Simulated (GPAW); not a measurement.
**O K-edge XANES of AgRhO2 (R-3m)**

What does one-electron theory with a core hole give for the O K edge of AgRhO2 (R-3m)?

Method: X-ray absorption from dipole matrix elements to empty bands, plane-wave PAW LDA, in GPAW 26.7.0.

## (1) Starting point

It takes space group R-3m (No. 166, trigonal). Conventional cell: a = 3.118 Å, b = 3.118 Å, c = 18.999 Å, α = 90.00°, β = 90.00°, γ = 120.00°. Nearest to Ag lie 2 O at 2.15 Å. Nearest to Rh lie 6 O at 2.07 Å. Nearest to O lie 3 Rh at 2.07 Å and 1 Ag at 2.15 Å. Farther neighbours and most contacts between anions are not listed.

## (2) Ground state of the crystal

A plain self-consistent run shows whether there is a gap, which decides the set-up of the core-hole run.

File scf.py:

```python
import numpy as np
from ase import Atoms
from ase.parallel import parprint, paropen
from gpaw import GPAW, PW, FermiDirac, Mixer, MixerDif, setup_paths
from gpaw.test import gen
setup_paths.insert(0, '.')
gen('O', name='nch1s', xcname='LDA', corehole=(1, 0, 0), write_xml=True)
from gpaw.mpi import world
world.barrier()

atoms = Atoms('AgRhO2',
    cell=[[1.55921783, 0.90021483, 6.33312221],
     [-1.55921783, 0.90021483, 6.33312221],
     [0, -1.80042966, 6.33312221]],
    scaled_positions=[[0, 0, 0],
     [0.5, 0.5, 0.5],
     [0.113025, 0.113025, 0.113025],
     [0.886975, 0.886975, 0.886975]],
    pbc=True)
atoms.calc = calc = GPAW(legacy_gpaw=True, mode=PW(500, force_complex_dtype=True), xc='LDA', setups={2: 'nch1s'},
    kpts={'size': (9, 9, 9), 'gamma': True}, occupations=FermiDirac(0.05),
    charge=0, mixer=Mixer(0.1, 5, 50), maxiter=150,
    convergence={'density': 0.0001, 'eigenstates': 1e-6}, txt='scf.txt')
energy = atoms.get_potential_energy() + calc.get_reference_energy()
ef = calc.get_fermi_level()
out = dict(energy=energy, fermi=ef, forces=atoms.get_forces().tolist())
parprint(f'all-electron energy {energy:.4f} eV, Fermi level {ef:.4f} eV')
ev = np.array([[calc.get_eigenvalues(k, s) for k in range(len(calc.get_ibz_k_points()))] for s in range(calc.get_number_of_spins())])
out['homo'], out['lumo'], out['counts'] = ev[ev < ef].max(), ev[ev > ef].min(), sorted(set((ev < ef).sum((0, 2)).tolist()))
out['filled'] = (ev[:, 0] < ef).sum(1).tolist()
import json
with paropen('out.json', 'w') as f:
    json.dump(out, f)
```

The run is started by

```bash
> OMP_NUM_THREADS=1 mpirun -n 4 gpaw python scf.py
```

Numbers of over 12 decimals in the logs are rounded to 6 here.

Log:

```text
Input parameters:
  convergence: {density: 0.0001,
                eigenstates: 1e-06}
  kpts: {gamma: True,
         size: (9, 9, 9)}
  maxiter: 150
  mixer: {backend: pulay,
          beta: 0.1,
          method: separate,
          nmaxold: 5,
          weight: 50}
  mode: {ecut: 500.0,
         force_complex_dtype: True,
         name: pw}
  occupations: {fixmagmom: False,
                name: fermi-dirac,
                width: 0.05}
  setups: {2: nch1s}

Initialize ...

[... PAW data sets ...]

Reference energy: -278529.478624  # eV

Spin-paired calculation

[... convergence settings ...]
Symmetries present (total): 2
  [... symmetry matrices ...]

729 k-points: 9 x 9 x 9 Monkhorst-Pack grid
205 k-points in the irreducible part of the Brillouin zone
       k-points in crystal coordinates                weights
   0:     0.00000000    0.00000000    0.00000000          1/729
   1:     0.00000000    0.00000000    0.11111111          2/729
   2:     0.00000000    0.00000000    0.22222222          2/729
   3:     0.00000000    0.00000000    0.33333333          2/729
   4:     0.00000000    0.00000000    0.44444444          2/729
   5:     0.11111111   -0.11111111    0.00000000          2/729
   6:     0.11111111   -0.11111111    0.11111111          4/729
   7:     0.11111111   -0.11111111    0.22222222          4/729
   8:     0.11111111   -0.11111111    0.33333333          4/729
   9:     0.11111111   -0.11111111    0.44444444          4/729
          ...
 204:     0.44444444    0.44444444    0.44444444          2/729

Wave functions: Plane wave expansion
  Cutoff energy: 500.000 eV
  Number of coefficients (min, max): 1340, 1379
  Pulay-stress correction: 0.000000 eV/Ang^3 (de/decut=0.000000)
  Using FFTW library
  Wavefunction extrapolation:
    Improved wavefunction reuse through dual PAW basis

Occupation numbers: Fermi-Dirac:
  width: 0.0500  # eV

Eigensolver
   Davidson(niter=2)

Densities:
  Coarse grid: 35*35*35 grid
  Fine grid: 70*70*70 grid
  Total Charge: 0.000000

Density mixing:
  Method: separate
  Backend: pulay
  Linear mixing parameter: 0.1
  old densities: 5
  Width of damping distribution: 1.1
  Damping of long wavelength oscillations: 50

[... Hamiltonian set-up ...]
Number of atoms: 4
Number of atomic orbitals: 32
Number of bands in calculation: 31
Number of valence electrons: 44
Bands to converge: occupied

... initialized

Initializing position-dependent things.

Density initialized from atomic densities
Creating initial wave functions:
  31 bands from LCAO basis set

       O

       Rh

       O

       Ag

Atomic positions and initial magnetic moments

Positions:
   0 Ag     0.000000    0.000000    0.000000    ( 0.0000,  0.0000,  0.0000)
   1 Rh     0.000000    0.000000    9.499683    ( 0.0000,  0.0000,  0.0000)
   2 O      0.000000    0.000000    2.147403    ( 0.0000,  0.0000,  0.0000)
   3 O     -0.000000   -0.000000   16.851963    ( 0.0000,  0.0000,  0.0000)

Unit cell:
           periodic     x           y           z      points  spacing
  1. axis:    yes    1.559218    0.900215    6.333122    35     0.0764
  2. axis:    yes   -1.559218    0.900215    6.333122    35     0.0764
  3. axis:    yes    0.000000   -1.800430    6.333122    35     0.0764

  Lengths:   6.584070   6.584070   6.584070
  Angles:   27.397470  27.397470  27.397470

Effective grid spacing dv^(1/3) = 0.1075

iter:   1   -29.025583
iter:   2   -27.054922   -1.56  -1.27
iter:   3   -25.913818   -1.44  -1.41
iter:   4   -25.919574   -2.48  -1.69
iter:   5   -25.760270   -2.40  -1.74
iter:   6   -25.732760   -3.22  -2.36
iter:   7   -25.732689   -4.40  -2.63
iter:   8   -25.729990c  -4.20  -2.73
iter:   9   -25.729882c  -5.18  -3.41
iter:  10   -25.729869c  -6.06c -3.59
iter:  11   -25.729859c  -6.20c -3.69
iter:  12   -25.729857c  -7.10c -4.02c

Converged after 12 iterations.

Dipole moment: (0.000000, -0.000000, 0.000000) |e|*Ang

Energy contributions relative to reference atoms: (reference = -278529.478624)

Kinetic:         -1.531275
Potential:       -3.338684
External:        +0.000000
XC:             -20.640904
Entropy (-ST):   -0.001026
Local:           -0.218482
SIC:             +0.000000
--------------------------
Free energy:    -25.730370
Extrapolated:   -25.729857

Showing only first 2 kpts
 Kpt  Band  Eigenvalues  Occupancy
  0    20      4.53085    2.00000
  0    21      5.07060    2.00000
  0    22      7.21241    0.00000
  0    23      8.78866    0.00000

  1    20      4.90120    2.00000
  1    21      5.14834    2.00000
  1    22      7.37365    0.00000
  1    23      8.42842    0.00000

Fermi level: 6.25012

Gap: 0.341 eV
Transition (v -> c):
  (s=0, k=132, n=21, [0.44, -0.44, 0.44]) -> (s=0, k=177, n=22, [0.44, 0.11, 0.44])
Direct/indirect transitions are different
Direct gap: 0.566 eV
Transition at: (s=0, k=177, n=21, [0.44, 0.11, 0.44])

Forces in eV/Ang:
  0 Ag    0.00000    0.00000    0.00000
  1 Rh    0.00000   -0.00000   -0.00000
  2 O     0.00000    0.00245    0.36568
  3 O     0.00000   -0.00245   -0.36568
Scalar-relativistic atomic LDA calculation for O (Oxygen, Z=8)
Core hole in 1s state (1s occupation: 2.0)
300 radial gridpoints.
|------------------------------------------------|
|------------------------------------------------|
[... the atom generator's iteration count ...]

Energy contributions:
-------------------------
Kinetic:      +74.266897
XC:            -7.772280
Potential:   -141.018865
-------------------------
Total:        -74.524248

state      eigenvalue         ekin         rmax
-----------------------------------------------
1s^2.0 :   -18.772897    28.821965        0.130
2s^2.0 :    -0.872866     3.204810        0.874
2p^4.0 :    -0.337925     2.553337        0.813
-----------------------------------------------
(units: Bohr and Hartree)

Generating PAW setup
Kinetic energy of the core from tauc = 57.689706
Cutoffs:
rc(s)=1.300
rc(p)=1.130
rc(d)=1.170
rc(vbar)=1.300
rc(comp)=1.260
rc(nct)=1.300

Kinetic energy of the core states: 57.643930
Charge: 0.0
Core electrons: 2.0
Valence electrons: 6.0
Pseudo-core charge: 0.000776
Shape function alpha=6.299
Pseudo-electron charge 5.666261
state    eigenvalue         norm
--------------------------------
2s(2) :    -0.872866     1.079797
*s    :     0.127134
2p(4) :    -0.337925     0.876472
*p    :     0.662075
*d    :     0.000000
--------------------------------

Diagonalizing with gridspacing h=0.050

state   all-electron     PAW
-------------------------------
2s:      -0.872866    -0.873954
2p:      -0.337925    -0.341740
*d:                    0.050276
*f:                    0.077289
-------------------------------
all-electron energy -278555.2085 eV, Fermi level 6.2501 eV
```

The job ended after 68 s (4 MPI ranks of Intel Xeon 6975P-C (Granite Rapids), shared host; peak memory 0.32 GiB).

The mesh shows a gap of only 0.34 eV, so the system is treated as a metal and the core electron is put at the Fermi level (neutral cell).

## (3) Spectrum without a core hole, O atom 3

This cheap baseline ignores the attraction of the hole: it shows the absorber's empty states as they are in the ground state. The data set with a hole of occupation 0 only carries the core orbital.

The absorber has 3 Rh at 2.07 Å and 1 Ag at 2.15 Å (distorted tetrahedral, site symmetry 3m).

File xas.py:

```python
import numpy as np
from ase import Atoms
from ase.parallel import parprint, paropen
from gpaw import GPAW, PW, FermiDirac, Mixer, MixerDif, setup_paths
from gpaw.test import gen
setup_paths.insert(0, '.')
gen('O', name='nch1s', xcname='LDA', corehole=(1, 0, 0), write_xml=True)
from gpaw.mpi import world
world.barrier()

atoms = Atoms('AgRhO2',
    cell=[[1.55921783, 0.90021483, 6.33312221],
     [-1.55921783, 0.90021483, 6.33312221],
     [0, -1.80042966, 6.33312221]],
    scaled_positions=[[0, 0, 0],
     [0.5, 0.5, 0.5],
     [0.113025, 0.113025, 0.113025],
     [0.886975, 0.886975, 0.886975]],
    pbc=True)
atoms.calc = calc = GPAW(legacy_gpaw=True, mode=PW(500, force_complex_dtype=True), xc='LDA', setups={2: 'nch1s'},
    kpts={'size': (13, 13, 13), 'gamma': True}, occupations=FermiDirac(0.1),
    charge=0, mixer=Mixer(0.1, 5, 50), maxiter=150,
    convergence={'density': 0.0001, 'eigenstates': 1e-6}, txt='scf.txt')
energy = atoms.get_potential_energy() + calc.get_reference_energy()
ef = calc.get_fermi_level()
out = dict(energy=energy, fermi=ef, forces=atoms.get_forces().tolist())
parprint(f'all-electron energy {energy:.4f} eV, Fermi level {ef:.4f} eV')
ev = np.array([[calc.get_eigenvalues(k, s) for k in range(len(calc.get_ibz_k_points()))] for s in range(calc.get_number_of_spins())])
out['homo'], out['lumo'], out['counts'] = ev[ev < ef].max(), ev[ev > ef].min(), sorted(set((ev < ef).sum((0, 2)).tolist()))
out['filled'] = (ev[:, 0] < ef).sum(1).tolist()

from ase.units import Ha
from gpaw.xas import dipole_matrix_elements
nb = int(calc.get_number_of_electrons() / 2) + 40
top = nb
nscf = calc.fixed_density(kpts={'size': (8, 8, 8), 'gamma': True},
    convergence={'eigenstates': 1.0}, txt='nscf.txt')
nscf.diagonalize_full_hamiltonian(nbands=nb)
cell = atoms.cell.array
ops = [cell.T @ U.T @ np.linalg.inv(cell.T) for U in nscf.wfs.kd.symmetry.op_scc]
E = np.arange(-25, 34, 0.1)
fwhm = np.interp(E, [4, 25], [0.9, 3.5])
Y, X, zero, highest = 0, 0, 1e9, 1e9
for spin in range(nscf.get_number_of_spins()):
    wfs = nscf.wfs
    mine = wfs.bd.get_slice()  # this rank's bands
    A = dipole_matrix_elements(wfs.setups[2])
    eps = np.zeros((wfs.kd.nibzkpts, nb))
    d = np.zeros((3, A.shape[1], wfs.kd.nibzkpts, nb), complex)
    for kpt in wfs.kpt_u:
        if kpt.s == spin and 2 in kpt.P_ani:
            eps[kpt.k, mine] = kpt.eps_n * Ha
            d[:, :, kpt.k, mine] = (kpt.weight * wfs.nspins / 2) ** 0.5 * np.inner(A, kpt.P_ani[2])
    world.sum(eps)
    world.sum(d)
    T = np.einsum('amkn,bmkn->abkn', d, d.conj()).real
    T = sum(np.einsum('ai,ijkn,bj->abkn', R, T, R) for R in ops) / len(ops)
    empty = eps > ef
    zero, highest = min(zero, eps[empty].min()), min(highest, eps[:, top - 1].min())
    lines = [(eps, T, empty)] if spin == 0 else lines + [(eps, T, empty)]
for eps, T, empty in lines:
    f = np.einsum('aakn->akn', T).reshape(3, -1)
    x = eps.ravel() - zero
    w = np.interp(x, E, fwhm) / 2.35482
    g = np.exp(-0.5 * ((E[:, None] - x) / w) ** 2) / (w * (2 * np.pi) ** 0.5)
    Y = Y + (f * empty.ravel()) @ g.T
    X = X + (f * ~empty.ravel()) @ g.T
out.update(E=E.round(2).tolist(), xas=Y.tolist(), xes=X.tolist(), zero=zero, valid=highest - zero, nk=len(eps), nb=nb)
for i in range(0, len(E), 10):
    parprint(f'{E[i]:7.2f}', *(f'{v:10.3e}' for v in Y[:, i]))
import json
with paropen('out.json', 'w') as f:
    json.dump(out, f)
```

The run is started by

```bash
> OMP_NUM_THREADS=1 mpirun -n 4 gpaw python xas.py
```

Log:

```text
Input parameters:
  convergence: {density: 0.0001,
                eigenstates: 1e-06}
  kpts: {gamma: True,
         size: (13, 13, 13)}
  maxiter: 150
  mixer: {backend: pulay,
          beta: 0.1,
          method: separate,
          nmaxold: 5,
          weight: 50}
  mode: {ecut: 500.0,
         force_complex_dtype: True,
         name: pw}
  occupations: {fixmagmom: False,
                name: fermi-dirac,
[...]
*p    :     0.662075
*d    :     0.000000
--------------------------------

Diagonalizing with gridspacing h=0.050

state   all-electron     PAW
-------------------------------
2s:      -0.872866    -0.873954
2p:      -0.337925    -0.341740
*d:                    0.050276
*f:                    0.077289
-------------------------------
all-electron energy -278555.2050 eV, Fermi level 6.3310 eV
[...]
32.00  1.057e-04  1.057e-04  5.092e-05
  33.00  1.098e-04  1.098e-04  5.645e-05
[key lines of the parts left out:]
Converged after 12 iterations.
Dipole moment: (-0.000000, -0.000000, 0.000000) |e|*Ang
Free energy:    -25.732862
Fermi level: 6.33102
```

The job ended after 5.6 min (4 MPI ranks; peak memory 0.71 GiB; 23 min of CPU time).

The O K spectrum, O atom 3, no core hole (energy from the lowest empty level; intensity scaled to a mean of 1 over the first 20 eV; polarised curves are means over the symmetry-equivalent atoms):

```
E (eV)  isotropic  ε ⊥ c  ε ∥ c
  -2.0       0.00   0.00   0.00
  -1.5       0.00   0.00   0.00
  -1.0       0.00   0.00   0.00
  -0.5       0.06   0.05   0.06
   0.0       0.36   0.32   0.45
   0.5       1.07   0.81   1.58
   1.0       2.09   1.73   2.80
   1.5       3.57   3.94   2.84
   2.0       4.32   5.00   2.96
   2.5       2.71   2.47   3.19
   3.0       0.77   0.54   1.23
   3.5       0.15   0.15   0.15
   4.0       0.10   0.10   0.10
   4.5       0.17   0.09   0.32
   5.0       0.38   0.22   0.71
   5.5       0.53   0.33   0.91
   6.0       0.46   0.34   0.71
   6.5       0.49   0.43   0.63
   7.0       0.64   0.57   0.78
   7.5       0.72   0.63   0.89
   8.0       0.74   0.68   0.87
   8.5       0.80   0.80   0.82
   9.0       0.94   0.98   0.87
   9.5       1.21   1.28   1.06
  10.0       1.51   1.64   1.25
  10.5       1.64   1.81   1.30
  11.0       1.53   1.70   1.19
  11.5       1.35   1.49   1.05
  12.0       1.23   1.35   0.99
  12.5       1.15   1.23   0.99
  13.0       1.04   1.07   0.97
  13.5       0.88   0.87   0.91
  14.0       0.73   0.67   0.85
  14.5       0.62   0.52   0.81
  15.0       0.57   0.44   0.82
  15.5       0.56   0.41   0.85
  16.0       0.58   0.43   0.87
  16.5       0.62   0.49   0.88
  17.0       0.65   0.55   0.85
  17.5       0.67   0.60   0.80
  18.0       0.65   0.62   0.72
  18.5       0.60   0.60   0.62
  19.0       0.54   0.55   0.51
  19.5       0.46   0.48   0.42
  20.0       0.40   0.43   0.35
  20.5       0.36   0.38   0.31
  21.0       0.34   0.36   0.31
  21.5       0.35   0.36   0.34
  22.0       0.38   0.38   0.39
  22.5       0.42   0.41   0.45
  23.0       0.46   0.44   0.51
  23.5       0.50   0.47   0.56
  24.0       0.53   0.50   0.59
  24.5       0.56   0.54   0.62
  25.0       0.60   0.58   0.64
  25.5       0.63   0.62   0.65
  26.0       0.66   0.66   0.65
  26.5       0.68   0.69   0.65
  27.0       0.68   0.71   0.64
  27.5       0.68   0.71   0.63
  28.0       0.68   0.71   0.61
  28.5       0.67   0.71   0.60
  29.0       0.67   0.72   0.58
  29.5       0.68   0.74   0.56
  30.0       0.70   0.78   0.55
  30.5       0.74   0.84   0.53
  31.0       0.79   0.93   0.52
  31.5       0.85   1.02   0.52
  32.0       0.91   1.10   0.53
```

Main maxima below 24 eV (height): 1.9 eV (4.36), 10.5 eV (1.64) and 17.5 eV (0.67). A K edge sees empty p states; the first features are O p mixed into the empty d states of the Rh neighbours, and the broad ones above probably into the cations' higher empty bands.

The same matrix elements for filled bands give the O K emission of O atom 3 (ground-state approximation; energy from the lowest empty level, largest value 1):

```csv
E (eV),emission
-24.00,0.00
-23.25,0.00
-22.50,0.00
-21.75,0.00
-21.00,0.00
-20.25,0.00
-19.50,0.00
-18.75,0.00
-18.00,0.00
-17.25,0.00
-16.50,0.00
-15.75,0.00
-15.00,0.00
-14.25,0.00
-13.50,0.00
-12.75,0.00
-12.00,0.00
-11.25,0.00
-10.50,0.00
-9.75,0.00
-9.00,0.00
-8.25,0.08
-7.50,0.54
-6.75,0.99
-6.00,0.80
-5.25,0.80
-4.50,0.68
-3.75,0.53
-3.00,0.33
-2.25,0.15
-1.50,0.28
-0.75,0.32
0.00,0.04
0.75,0.00
1.50,0.00
2.25,0.00
3.00,0.00
```

Emission maxima: -6.6 eV (1.00) and -1.0 eV (0.37).

## (4) Supercell without a hole, the energy reference

The photon energy needs a difference of total energies, so the cell and mesh of the coming hole run are first run without a hole.

Changes to scf.py since step 2:

```diff
@@ -10,13 +10,37 @@
 
-atoms = Atoms('AgRhO2',
-    cell=[[1.55921783, 0.90021483, 6.33312221],
-     [-1.55921783, 0.90021483, 6.33312221],
-     [0, -1.80042966, 6.33312221]],
+atoms = Atoms('Ag7Rh7O14',
+    cell=[[-1.55921783, 4.50107416, -6.33312221],
+     [-3.11843565, -3.60085933, -6.33312221],
+     [-4.67765348, 0.90021483, 6.33312221]],
     scaled_positions=[[0, 0, 0],
+     [0.14285714, 0.28571429, 0.42857143],
+     [0.42857143, 0.85714286, 0.28571429],
+     [0.71428571, 0.42857143, 0.14285714],
+     [0.28571429, 0.57142857, 0.85714286],
+     [0.57142857, 0.14285714, 0.71428571],
+     [0.85714286, 0.71428571, 0.57142857],
      [0.5, 0.5, 0.5],
-     [0.113025, 0.113025, 0.113025],
-     [0.886975, 0.886975, 0.886975]],
+     [0.64285714, 0.78571429, 0.92857143],
+     [0.92857143, 0.35714286, 0.78571429],
+     [0.21428571, 0.92857143, 0.64285714],
+     [0.78571429, 0.07142857, 0.35714286],
+     [0.07142857, 0.64285714, 0.21428571],
+     [0.35714286, 0.21428571, 0.07142857],
+     [0.886975, 0.886975, 0.113025],
+     [0.02983214, 0.17268929, 0.54159643],
+     [0.31554643, 0.74411786, 0.39873929],
+     [0.60126071, 0.31554643, 0.25588214],
+     [0.17268929, 0.45840357, 0.97016786],
+     [0.45840357, 0.02983214, 0.82731071],
+     [0.74411786, 0.60126071, 0.68445357],
+     [0.113025, 0.113025, 0.886975],
+     [0.25588214, 0.39873929, 0.31554643],
+     [0.54159643, 0.97016786, 0.17268929],
+     [0.82731071, 0.54159643, 0.02983214],
+     [0.39873929, 0.68445357, 0.74411786],
+     [0.68445357, 0.25588214, 0.60126071],
+     [0.97016786, 0.82731071, 0.45840357]],
     pbc=True)
-atoms.calc = calc = GPAW(legacy_gpaw=True, mode=PW(500, force_complex_dtype=True), xc='LDA', setups={2: 'nch1s'},
-    kpts={'size': (9, 9, 9), 'gamma': True}, occupations=FermiDirac(0.05),
+atoms.calc = calc = GPAW(legacy_gpaw=True, mode=PW(500, force_complex_dtype=True), xc='LDA', setups={14: 'nch1s'},
+    kpts={'size': (3, 3, 3), 'gamma': True}, occupations=FermiDirac(0.1),
     charge=0, mixer=Mixer(0.1, 5, 50), maxiter=150,
```

The run is started by

```bash
> OMP_NUM_THREADS=1 mpirun -n 4 gpaw python scf.py
```

Log:

```text
Input parameters:
  convergence: {density: 0.0001,
                eigenstates: 1e-06}
  kpts: {gamma: True,
         size: (3, 3, 3)}
  maxiter: 150
  mixer: {backend: pulay,
          beta: 0.1,
          method: separate,
          nmaxold: 5,
          weight: 50}
  mode: {ecut: 500.0,
         force_complex_dtype: True,
         name: pw}
  occupations: {fixmagmom: False,
                name: fermi-dirac,
[...]
2s(2) :    -0.872866     1.079797
*s    :     0.127134
2p(4) :    -0.337925     0.876472
*p    :     0.662075
*d    :     0.000000
--------------------------------

Diagonalizing with gridspacing h=0.050

state   all-electron     PAW
-------------------------------
2s:      -0.872866    -0.873954
2p:      -0.337925    -0.341740
*d:                    0.050276
*f:                    0.077289
-------------------------------
all-electron energy -1949886.4225 eV, Fermi level 6.3103 eV
[key lines of the parts left out:]
Converged after 13 iterations.
Dipole moment: (0.000000, 0.000000, -0.000000) |e|*Ang
Free energy:   -180.122984
Fermi level: 6.31027
```

Run time: 2.5 min. Hardware: 4 MPI ranks; peak memory 0.7 GiB.

Reference energy: -1949886.423 eV with the cores included.

(Part 1 of 3 ends here.)

[Banner, clock and machine lines of the logs are left out without a mark of their own.]

[Logs are printed without paths, hosts, clocks, repeated set-up lines and the standing remarks that a program may print on its own settings, such as how far it seeks lower states.]

[Hosts, paths, dates, database ids (printed as entryN), source tags and the programs' standing remarks are cut or masked in the printed files.]

[Lists of maxima count a maximum above −3 eV only where it reaches 4 % of the highest in the window and stands out from its surroundings by 2 % of it (1.5 % where it reaches 55 %); shoulders and weaker maxima are passed over, and of the rest the first, up to two pre-edge ones and the few strongest are named.]
